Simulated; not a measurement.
# Angle-resolved view of monolayer V2O5, part 2 of 3

Wanted: the bands by layer, the work function or ionisation potential, and valence spectra of monolayer V2O5.

DFT, PBEsol+U, plane-wave PAW, default files, scalar-relativistic.

So far, gap on the k-mesh (eV): step 3 (relaxation) 2.56.

### 4. Layer-resolved bands, DOS and potential (continued)

Peaks of A(k,E) at the labelled points: for each region the eleven nearest the zero at most, each over 6 % of that point's highest, and the highest may be left out; weight and spread sum the levels within three half widths or 0.3 eV, so near peaks share levels. Peaks of the spectral function, the first 40 of 165 rows:

```csv
point,weight on,E (eV),A (1/eV),weight near the peak,rms spread of levels (eV)
"(½,0)",total,-2.66,13.77,8,0.181
"(½,0)",total,-2.4,13.7,8,0.191
"(½,0)",total,-2.28,14.86,8,0.127
"(½,0)",total,-2.12,18.95,8,0.127
"(½,0)",total,-1.74,19.18,6,0.09
"(½,0)",total,-1.42,19.61,8,0.127
"(½,0)",total,-1.2,13.43,10,0.209
"(½,0)",total,-0.98,15.16,8,0.173
"(½,0)",total,-0.92,15.33,8,0.173
"(½,0)",total,-0.56,20.88,8,0.095
"(½,0)",total,-0.14,13.65,4,0.045
"(½,0)",top,-2.66,2.693,1.378,0.157
"(½,0)",top,-2.1,4.698,1.305,0.072
"(½,0)",top,-1.74,5.665,1.767,0.087
"(½,0)",top,-1.54,4.1,2.617,0.146
"(½,0)",top,-1.44,4.444,2.386,0.178
"(½,0)",top,-1.2,3.067,2.304,0.209
"(½,0)",top,-0.98,3.715,1.858,0.168
"(½,0)",top,-0.7,3.161,2.127,0.159
"(½,0)",top,-0.56,4.386,1.68,0.096
"(½,0)",top,-0.16,2.108,1.016,0.164
"(½,0)",top,2.68,0.594,0.143,0.014
"(½,0)",middle,-2.66,6.712,4.264,0.193
"(½,0)",middle,-2.4,8.727,4.834,0.177
"(½,0)",middle,-2.28,9.019,4.399,0.122
"(½,0)",middle,-2.12,8.634,4.399,0.122
"(½,0)",middle,-1.74,6.384,1.992,0.091
"(½,0)",middle,-1.4,9.328,3.738,0.124
"(½,0)",middle,-1.2,6.395,4.587,0.205
"(½,0)",middle,-0.92,6.845,3.676,0.181
"(½,0)",middle,-0.58,10.12,3.906,0.096
"(½,0)",middle,-0.14,8.278,2.503,0.045
"(½,0)",middle,2.68,12.44,3.154,0.014
Γ,total,-3.22,13.36,6,0.093
Γ,total,-3.02,18.69,12,0.161
Γ,total,-2.82,21.22,12,0.167
Γ,total,-2.6,12.66,6,0.1
Γ,total,-2.02,20.92,10,0.17
Γ,total,-1.72,17.26,8,0.201
Γ,total,-1.3,19.61,6,0.07
```

The DOS has structure finer than the step of the table below, so its rows give means over 1 eV, whole bins alone (the curve runs from -19.1 to 5.60 eV). Peaks (eV: height): total -16.1: 19.1, -15.1: 17.7, -2.0: 21.1, 4.2: 17.2; O 2p -2.7: 11.8, -2.0: 15.0, -0.7: 15.4, -0.2: 14.0; V 3d 2.8: 9.20, 3.8: 10.6, 4.2: 11.2, 4.9: 8.16; V 4p* -15.4: 0.425, -15.1: 0.461, 4.2: 0.454, 4.9: 0.434; O 2s -17.2: 5.71, -16.1: 16.7, -15.4: 13.4, -15.1: 15.3.

* holds the states left over by the projection beside any projected weight of its own. DOS against E, zero at the valence-band maximum; means over each step; values in states/eV/cell:

```
E (eV)    total    O 2p    V 3d    V 4p*     O 2s     V 4s
   -18  0.00332  2.1e-5  7.9e-5   1.4e-5  0.00253   6.7e-4
   -17     2.94  0.0217  0.0996   0.0232     2.35    0.442
   -16     10.2  0.0547   0.697    0.158     8.86    0.416
   -15     6.84  0.0342   0.555    0.181     5.89    0.165
   -14        0       0       0        0        0        0
   -13        0       0       0        0        0        0
   -12        0       0       0        0        0        0
   -11        0       0       0        0        0        0
   -10        0       0       0        0        0        0
    -9        0       0       0        0        0        0
    -8        0       0       0        0        0        0
    -7        0       0       0        0        0        0
    -6        0       0       0        0        0        0
    -5     2.20    1.61   0.494   0.0296  0.00667   0.0621
    -4     10.2    6.87    3.04    0.112   0.0225    0.176
    -3     12.2    8.51    3.39    0.128    0.127   0.0569
    -2     14.9    11.0    3.30    0.215    0.356   0.0628
    -1     13.7    12.1    1.19    0.219    0.114   0.0377
     0     6.78    6.43   0.242   0.0607   0.0337  0.00620
     1        0       0       0        0        0        0
     2    0.142  0.0134   0.125  0.00151   8.1e-4   9.0e-4
     3     4.75   0.663    3.95   0.0720   0.0462   0.0204
     4     13.5    3.71    9.17    0.339    0.295   0.0386
     5     8.83    2.71    5.53    0.299    0.262   0.0231
```

Simulated valence spectra by photon energy, shown to 13 eV, since a deeper line would dwarf them at some energies; the 100 % can be that line's tail at the edge; this run's widths, added to any smearing of the DOS itself: Gaussian 0.3 eV, Lorentzian 0.05 eV plus 0.08 an eV of depth. Intensity against binding energy, zero at the valence-band maximum; values in % of the maximum within 13 eV:

```csv
binding energy (eV),21.2 eV,100 eV,150 eV,1486.7 eV,8047.8 eV
-1,1.55,1.48,1.49,1.95,2.78
0,46.7,37.2,35.5,29.9,20.0
1,86.2,74.0,71.5,62.5,47.6
2,97.0,98.0,98.2,99.1,99.5
3,75.1,77.5,78.4,70.1,52.9
4,56.8,59.4,60.5,52.4,40.7
5,12.7,12.7,12.9,12.8,14.8
6,2.04,2.25,2.37,3.91,6.87
7,0.941,1.20,1.33,3.43,7.29
8,0.559,0.884,1.04,3.79,8.79
9,0.375,0.801,1.00,4.66,11.3
10,0.270,0.856,1.13,6.19,15.3
11,0.204,1.06,1.47,8.87,22.2
12,-,1.54,2.18,14.0,35.3
```

Maxima picked by a test of local sharpness, so broad peaks and shoulders can be missing; peaks within 0.45 eV of a curve's cut are left out. Valence peaks, by row:

```csv
photon energy (eV),binding energy (eV),height (% of the maximum within 13 eV),main shell,its share (%)
21.2,3.722,63.52,O 2p,75.94
21.2,2.822,79.03,O 2p,77.85
21.2,1.872,100,O 2p,82.42
21.2,0.6722,99.49,O 2p,95.07
100,15.82,29.83,O 2s,84.76
100,3.722,65.77,O 2p,54.62
100,2.822,81.31,O 2p,57.41
100,1.922,100,O 2p,63.27
100,0.6722,82.16,O 2p,87.67
150,15.82,43.84,O 2s,88.62
150,3.722,66.81,O 2p,50.97
150,2.822,82.07,O 2p,53.47
150,1.922,100,O 2p,58.96
150,0.6722,79,O 2p,85.58
1487,15.92,303.4,O 2s,97.39
1487,3.722,57.81,O 2p,45.86
1487,2.822,73.27,O 2p,45.9
1487,1.972,100,O 2p,43.63
1487,0.6722,68.8,O 2p,75.06
8048,15.92,769.7,O 2s,96.32
8048,3.672,43.7,V 4s,30.99
8048,2.822,54.7,O 2s,42.1
8048,1.972,100,O 2s,61.56
8048,0.6722,51.36,O 2p,48.13
```

From the valence-band maximum. Table of planar mean, electrostatic potential by z:

| z (Å) | planar mean, electrostatic potential (eV) |
| --- | --- |
| 0.0 | 8.77 |
| 0.5 | 8.77 |
| 1.0 | 8.77 |
| 1.5 | 8.77 |
| 2.0 | 8.77 |
| 2.5 | 8.77 |
| 3.0 | 8.77 |
| 3.5 | 8.77 |
| 4.0 | 8.77 |
| 4.5 | 8.77 |
| 5.0 | 8.77 |
| 5.5 | 8.77 |
| 6.0 | 8.76 |
| 6.5 | 8.66 |
| 7.0 | 7.80 |
| 7.5 | 5.25 |
| 8.0 | 4.49 |
| 8.5 | 2.92 |
| 9.0 | -2.10 |
| 9.5 | -6.87 |
| 10.0 | -7.55 |
| 10.5 | -3.05 |
| 11.0 | 2.04 |
| 11.5 | 4.54 |
| 12.0 | 4.89 |
| 12.5 | 7.41 |
| 13.0 | 8.60 |
| 13.5 | 8.75 |
| 14.0 | 8.77 |
| 14.5 | 8.77 |
| 15.0 | 8.77 |
| 15.5 | 8.77 |
| 16.0 | 8.77 |
| 16.5 | 8.77 |
| 17.0 | 8.77 |
| 17.5 | 8.77 |
| 18.0 | 8.77 |
| 18.5 | 8.77 |
| 19.0 | 8.77 |

Shapes are the site's partial DOS without matrix elements, which overweights lines from ligand s bands. Intensity against emission energy less the core level's binding energy, zero at the valence-band maximum; read off at these points; values in % of the unpolarised maximum:

| emission energy less the core level's binding energy (eV) | O K | O K, E along x | O K, E along y | O K, E along z | V L-alpha |
| --- | --- | --- | --- | --- | --- |
| -19.0 | 0.0999 | 0.0989 | 0.0980 | 0.103 | 1.19 |
| -18.0 | 0.150 | 0.145 | 0.143 | 0.162 | 2.54 |
| -17.0 | 0.265 | 0.252 | 0.237 | 0.305 | 6.46 |
| -16.0 | 0.365 | 0.309 | 0.282 | 0.504 | 12.4 |
| -15.0 | 0.312 | 0.236 | 0.215 | 0.485 | 10.4 |
| -14.0 | 0.217 | 0.198 | 0.192 | 0.262 | 3.94 |
| -13.0 | 0.210 | 0.212 | 0.211 | 0.208 | 1.73 |
| -12.0 | 0.242 | 0.252 | 0.253 | 0.220 | 1.11 |
| -11.0 | 0.297 | 0.315 | 0.319 | 0.258 | 0.916 |
| -10.0 | 0.385 | 0.413 | 0.419 | 0.323 | 0.911 |
| -9.0 | 0.527 | 0.573 | 0.581 | 0.427 | 1.06 |
| -8.0 | 0.777 | 0.861 | 0.871 | 0.600 | 1.42 |
| -7.0 | 1.30 | 1.49 | 1.49 | 0.926 | 2.26 |
| -6.0 | 2.94 | 3.65 | 3.44 | 1.73 | 4.91 |
| -5.0 | 15.8 | 22.3 | 19.2 | 6.04 | 23.1 |
| -4.0 | 48.4 | 52.8 | 68.7 | 23.8 | 78.1 |
| -3.0 | 66.9 | 63.7 | 60.6 | 76.3 | 99.0 |
| -2.0 | 86.1 | 84.6 | 69.7 | 104 | 96.2 |
| -1.0 | 96.3 | 88.3 | 95.7 | 105 | 45.4 |
| -0.7 | 99.9 | 91.8 | 95.2 | 113 | 33.7 |
| 0.0 | 55.4 | 52.4 | 51.6 | 62.3 | 13.0 |
| 1.0 | 3.76 | 3.60 | 3.59 | 4.08 | 2.62 |

Sums over each group's atoms; left-over states aren't shared out by site. Site centres, by row:

```
  group  element  shell  occupied states  centre of occupied part (eV)  centre up to the window's top (eV)
layer 1        O     2s             3.63                        -14.51                              -14.39
layer 1        O     2p            8.811                        -1.592                             -0.4984
layer 2        O     2s            10.51                        -15.99                              -14.93
layer 2        O     2p            29.01                        -2.333                              -1.643
layer 2        V     4s            1.426                        -12.73                              -11.79
layer 2        V     3d               13                        -4.105                              0.7712
layer 3        O     2s             3.63                        -14.51                              -14.39
layer 3        O     2p            8.811                        -1.592                             -0.4984
```

Window up to 5.6 eV. Shell moments, by row:

```
element  shell  occupied states an atom  centre of occupied part (eV)  rms width of occupied part (eV)  centre up to the window's top (eV)  rms width up to the window's top (eV)
      O     2s                    1.777                        -15.38                            2.704                              -14.72                                  4.454
      O     2p                    4.663                        -2.053                            1.481                              -1.184                                  2.598
      V     4s                   0.3565                        -12.73                            5.947                              -11.79                                  6.943
      V    4p*                   0.2816                        -6.465                            6.436                              -2.175                                    7.3
      V     3d                    3.251                        -4.105                            4.104                              0.7712                                  4.826
```

Broadened DOS, unweighted empty DOS against E, zero at the valence-band maximum; read off at these points:

E (eV), broadened DOS, unweighted empty DOS (states/eV/cell) and a bar:
```
    -0.95        0.0 
    -0.75        0.0 
    -0.65        0.0 
    -0.45        0.0 
    -0.35        0.0 
    -0.15        0.0 
    -0.05        0.0 
     0.05        0.0 
     0.15        0.0 
     0.35        0.0 
     0.45        0.0 
     0.65        0.0 
     0.85        0.0 
     0.95        0.0 
     1.15        0.0 
     1.25        0.0 
     1.45        0.0 
     1.65        0.0 
     1.75        0.0 
     1.95        0.0 
     2.05        0.1 
     2.25        0.9 ##
     2.35        1.8 ####
     2.55        4.5 ##########
     2.75        6.3 ##############
     2.85        6.0 #############
     3.05        3.8 ########
     3.15        3.1 #######
     3.35        4.7 ##########
     3.55        8.9 ###################
     3.65       10.8 #######################
     3.85       13.0 ############################
     3.95       13.5 #############################
     4.15       14.0 ##############################
     4.35       13.4 #############################
     4.45       12.5 ###########################
     4.65       10.8 #######################
     4.75       10.4 ######################
     4.95        9.7 #####################
```

Recipe: projected DOS times atomic cross section and asymmetry factor (unpolarised light, 54.7° from the beam), occupied states only, Fermi edge at 20 K, a Lorentzian width of 0.05 eV growing by 0.08 eV per eV of binding energy, and a resolution of 0.3 eV. Each atom is damped by exp[−depth/(λ cos θ)], θ = 30° from the normal, λ from the universal curve. Curves are cut 10 eV under the photon energy, above any shell that the free atom's threshold puts out of reach, or at the lower edge of the window: 11.2 eV at 21.2 eV, 19.1 eV at 100 eV, 19.1 eV at 150 eV, 19.1 eV at 1486.7 eV and 19.1 eV at 8047.8 eV. A star in tables and legends marks shells that hold the states left over by the projection (0.5 % of the filled ones), a stand-in for orbitals that the files don't project on. Matrix elements of the solid and inelastic losses aren't modelled, nor non-dipole terms, which matter above 3 keV.

Share of each shell in the spectrum's area (%), by photon energy:

```
shell  21.2 eV  100 eV  150 eV  1486.7 eV  8047.8 eV
 O 2s      0.0    18.5    26.0       76.1       90.1
 O 2p     84.6    53.7    46.2       13.6        3.1
 V 4s      0.0     0.1     0.2        1.6        5.4
 V 3d     15.4    27.6    27.5        8.4        1.2
```

Regions along c: top from 11.1 to 16.1 Å, middle from 8.9 to 10.7 Å.

The largest force component on a free atom is 0.018 eV/Å, so the atoms are at rest for these settings too. The starting moments died away, so the state found is non-magnetic.

Measured cost: 2.1 min on 4 threads of Arm Neoverse V2, shared host (SCF, states at listed k-points and DOS, PBEsol+U, spin-polarised, V2O5, 14 atoms, k-mesh 4×4×1, cutoff 420 eV).

[end of part 2 of 3]

[Logs are printed without paths, hosts, clocks, repeated set-up lines and the standing remarks that a program may print on its own settings, such as how far it seeks lower states.]

[Hosts, paths, dates, database ids (printed as entryN), source tags and the programs' standing remarks are cut or masked in the printed files.]

[Maps of the electrostatic potential energy from the program leave out the sawtooth potential of an applied field or a dipole correction, so their vacuum need not be flat; work functions include it.]
